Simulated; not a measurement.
# The AlP/InP superlattice along [001]: levels across the interface, part 4 of 4

Aim: core levels and layer-resolved states across the AlP/InP superlattice along [001]. Spin–orbit coupling is left out of the bands throughout.

DFT, LDA, plane-wave PAW, scalar-relativistic; PAW set soft_1.

So far, gap on the k-mesh (eV): step 3 (bands by layer) 0.793.

### Step 5. An end member: InP

System of this step: InP. It takes space group F-43m (No. 216, cubic). The conventional cell has a = 5.861 Å, b = 5.861 Å, c = 5.861 Å, α = 90.00°, β = 90.00°, γ = 90.00°. In has 4 P at 2.54 Å nearest. P has 4 In at 2.54 Å nearest. Farther neighbours are not listed.

The pure end member fixes one end of the scale.

Contents of input.yaml:

```yaml
crystal:
  lattice:
    - [4.1443528445, 0.0, 0.0]
    - [0.0, 4.1443528445, 0.0]
    - [0.0, 0.0, 5.861]
  atoms:
    - { symbol: In, position: [0.0, 0.0, 0.0] }
    - { symbol: P, position: [0.5, 0.0, 0.25] }
    - { symbol: In, position: [0.5, 0.5, 0.5] }
    - { symbol: P, position: [0.0, 0.5, 0.75] }
kpoints:
  mp_grid: { grid: [8, 8, 6] }
scf:
  occupations: { method: fermi_dirac, width: 0.02 }
  n_extra_bands: 8
hamiltonian:
  xc: lda
  pseudopotentials: { kind: paw, paw: { folder: soft_1 }, xc_functional: pbe }
output:
  forces: true
  stress: true
  write_potential: true
  volumetric_format: []
  dos:
    projected: true
    de: 0.05
    e_range: [-30, 12]
    nscf_kmesh: { grid: [12, 12, 8] }
```

Command:

```
$ dft run input.yaml --threads 4 --pin off --max-ram 11264MiB --backend cpu --events-out ev --progress --plain --runs-dir out
```

Numbers of over 12 decimals in the logs are rounded to 6 here.

What it wrote:

```text
[...]
Crystal: 4 atoms, lattice volume = 100.667 Å³
Basis set: ecut = 420 eV, 1923 PW (Γ)
Bands: 26, of which v1, the nominal top of the filled ones, is band 18 counted from 1 (17 counted from 0)
Symmetry: 16 space group operations
[...]
k-points: 60 of 384 (time reversal used)
[...]
SCF iter   1: F=—  HF=-12367.701706 eV  |F-HF|=—  |Δ(HF+E_count)|=         —  Δρ=3.23e-2  dr2=1.55e0  ethr=3.10e-3  ⟨swp⟩=8.3  Hψ=9145  notcnv=0
[...]
SCF iter   7: F=-12367.201025 eV  HF=-12367.201025 eV  |F-HF|=7.39e-9  |Δ(HF+E_count)|=   2.34e-7  Δρ=3.26e-6  dr2=9.99e-9  ethr=2.78e-10  ⟨swp⟩=17.5  Hψ=12427  notcnv=0
SCF 1 converged in 7 iterations: F = -12367.201025 eV  dr2 = 9.99e-9
[...]
SCF converged after 7 iterations
Free energy (F): -12367.201025 eV
[...]
Internal energy: -12367.201025 eV  (E = F + TS)
E sigma→0 (E₀):  -12367.201025 eV
Entropy (-TS):   -0.000000 eV (-0.000 meV/atom)
Fermi energy:    7.025600 eV
[...]
--- Stress (GPa, compression-positive) ---
       -1.195170       0.000000      -0.000000
        0.000000      -1.195170       0.000000
        0.000000       0.000000      -1.217372
  P = ⅓ Tr σ = -1.2026 GPa (-12.026 kbar)
--- Band table (eV; the first three rows and the last of 60) ---
  k-point 0: bands = [... 14 lower, 4.4163, 6.7737, 6.7740, 6.7740, 7.2538, 8.3739, 8.8901, 10.7328, ... 4 higher]
  k-point 1: bands = [... 14 lower, 4.5253, 5.7517, 6.5126, 6.5126, 8.2555, 8.4319, 9.0678, 10.3934, ... 4 higher]
  k-point 2: bands = [... 14 lower, 4.8426, 4.8426, 5.9403, 5.9403, 8.6594, 9.2862, 9.4804, 9.7309, ... 4 higher]
  k-point 59: bands = [... 14 lower, 3.7700, 3.7700, 3.7998, 3.7998, 10.9529, 10.9529, 11.0389, 11.0389, ... 4 higher]
```

Run time: 8.4 s. Hardware: 4 threads of Intel Xeon Platinum 8259CL at 2.50GHz (Skylake/Cascade Lake), shared host; peak memory 0.52 GiB.

This step gave:

```
free energy                                    : -12367.2010 eV
Fermi energy                                   : 7.026 eV
pressure                                       : -1.203 GPa
gap on the k-mesh                              : 0.4798 eV
share of occupied states in no projected shell : 0.0024 of the occupied states in the window
```

Maxima picked by a test of local sharpness, so broad peaks and shoulders can be missing; peaks within 0.45 eV of a curve's cut are left out. Valence peaks, by row:

| photon energy (eV) | binding energy (eV) | height (% of the maximum within 13 eV) | main shell | its share (%) |
| --- | --- | --- | --- | --- |
| 21.2 | 9.397 | 34.4 | In 5p | 63.99 |
| 21.2 | 5.547 | 59.93 | P 3p | 83.48 |
| 21.2 | 1.997 | 100 | P 3p | 71.74 |
| 150 | 14.1 | 135.8 | In 4d | 86.23 |
| 150 | 9.447 | 85.84 | P 3s | 91.44 |
| 150 | 5.597 | 93.94 | P 3p | 69.58 |
| 150 | 1.947 | 100 | P 3p | 93.58 |
| 900 | 14.1 | 5187 | In 4d | 99.81 |
| 900 | 9.447 | 100 | P 3s | 63.09 |
| 900 | 5.597 | 56.97 | In 5s | 54.31 |
| 900 | 1.997 | 39.92 | P 3p | 55.45 |
| 1487 | 14.1 | 4421 | In 4d | 99.79 |
| 1487 | 9.447 | 100 | P 3s | 64.41 |
| 1487 | 5.597 | 58.94 | In 5s | 65.9 |
| 1487 | 2.047 | 32.86 | P 3p | 40.2 |
| 5415 | 14.1 | 1704 | In 4d | 99.46 |
| 5415 | 9.497 | 100 | P 3s | 67.45 |
| 5415 | 5.597 | 98.36 | In 5s | 86.94 |
| 5415 | 2.947 | 26.53 | In 5p | 46.06 |
| 5415 | 2.147 | 27.36 | In 5p | 50.93 |

From the valence-band maximum. Planar mean, electrostatic potential against z:

| z (Å) | planar mean, electrostatic potential (eV) |
| --- | --- |
| 0.00 | -4.20 |
| 0.29 | -3.77 |
| 0.59 | -2.73 |
| 0.88 | -2.41 |
| 1.03 | -2.79 |
| 1.32 | -3.63 |
| 1.61 | -3.63 |
| 1.90 | -2.79 |
| 2.20 | -2.37 |
| 2.49 | -3.28 |
| 2.78 | -4.09 |
| 2.93 | -4.20 |
| 3.22 | -3.77 |
| 3.52 | -2.73 |
| 3.81 | -2.41 |
| 4.10 | -3.28 |
| 4.40 | -3.74 |
| 4.69 | -3.28 |
| 4.84 | -2.79 |
| 5.13 | -2.37 |
| 5.42 | -3.28 |
| 5.71 | -4.09 |

Recipe: projected DOS times atomic cross section and asymmetry factor (linear light, 0° from the polarisation), occupied states only, Fermi edge at 77 K, a Lorentzian width of 0.1 eV growing by 0 eV per eV of binding energy, and a resolution of 0.35 eV. Curves are cut 10 eV under the photon energy, above any shell that the free atom's threshold puts out of reach, or at the lower edge of the window: 11.2 eV at 21.2 eV, 15.8 eV at 150 eV, 15.8 eV at 900 eV, 15.8 eV at 1486.7 eV and 15.8 eV at 5414.7 eV. Matrix elements of the solid and inelastic losses aren't modelled, nor non-dipole terms, which matter above 3 keV.

How the area divides among the shells (%):

| shell | 21.2 eV | 150 eV | 900 eV | 1486.7 eV | 5414.7 eV |
| --- | --- | --- | --- | --- | --- |
| In 5s | 0.1 | 5.6 | 1.4 | 2.0 | 9.7 |
| In 5p | 29.4 | 1.4 | 1.0 | 1.4 | 4.1 |
| In 4d | 0.0 | 12.1 | 92.0 | 91.0 | 76.1 |
| P 3s | 4.9 | 24.7 | 3.4 | 4.0 | 9.3 |
| P 3p | 65.6 | 56.1 | 2.3 | 1.6 | 0.8 |

Cross sections used, in Mb an electron:

| shell | 21.2 eV | 150 eV | 900 eV | 1486.7 eV | 5414.7 eV |
| --- | --- | --- | --- | --- | --- |
| In 5s | 0.0079 | 0.016 | 0.0012 | 5.0e-4 | 4.3e-5 |
| In 5p | 0.37 | 0.0050 | 5.8e-4 | 2.4e-4 | 1.4e-5 |
| In 4d | - | 0.037 | 0.011 | 0.0031 | 5.7e-5 |
| P 3s | 0.075 | 0.054 | 0.0022 | 7.5e-4 | 3.1e-5 |
| P 3p | 0.40 | 0.052 | 7.2e-4 | 1.6e-4 | 2.0e-6 |

### Step 6. Outcome

No offset is given: the bulk runs kept a spacing along [001] that differs by 1.5 % from that of the relaxed layers, so they aren't the layers' strain state. A full set of core levels wasn't obtained in this session. At 21.2 eV the valence spectrum has its highest listed peaks within 10.8 eV at 1.3 eV (P 3p), 1.8 eV (P 3p), 2.0 eV (P 3p), 3.1 eV (P 3p) and 5.6 eV (P 3p). At 1486.7 eV the valence spectrum has its highest listed peaks within 13 eV at 1.4 eV (P 3p), 1.8 eV (P 3p), 2.1 eV (P 3p), 5.6 eV (mixed, In 5s leading) and 9.7 eV (P 3s), and the deeper In 4d line at 14.1 eV is higher still (without the spin–orbit splitting that a measurement shows). The shell named is the one with most of the intensity, cross sections included, not always the one with most states there. In the main run, from 1486.7 eV towards hard X-rays the In 5s share grows by 10 points, as its cross section falls more slowly with photon energy than those of the shells it gains on. Semilocal functionals put filled localised shells such as In 4d too near the top of the filled states. Spin–orbit coupling is left out, which matters for the heavy atoms here.

[Logs are printed without paths, hosts, clocks, repeated set-up lines and the standing remarks that a program may print on its own settings, such as how far it seeks lower states.]

[Hosts, paths, dates, database ids (printed as entryN), source tags and the programs' standing remarks are cut or masked in the printed files.]

[Maps of the electrostatic potential energy from the program leave out the sawtooth potential of an applied field or a dipole correction, so their vacuum need not be flat; work functions include it.]
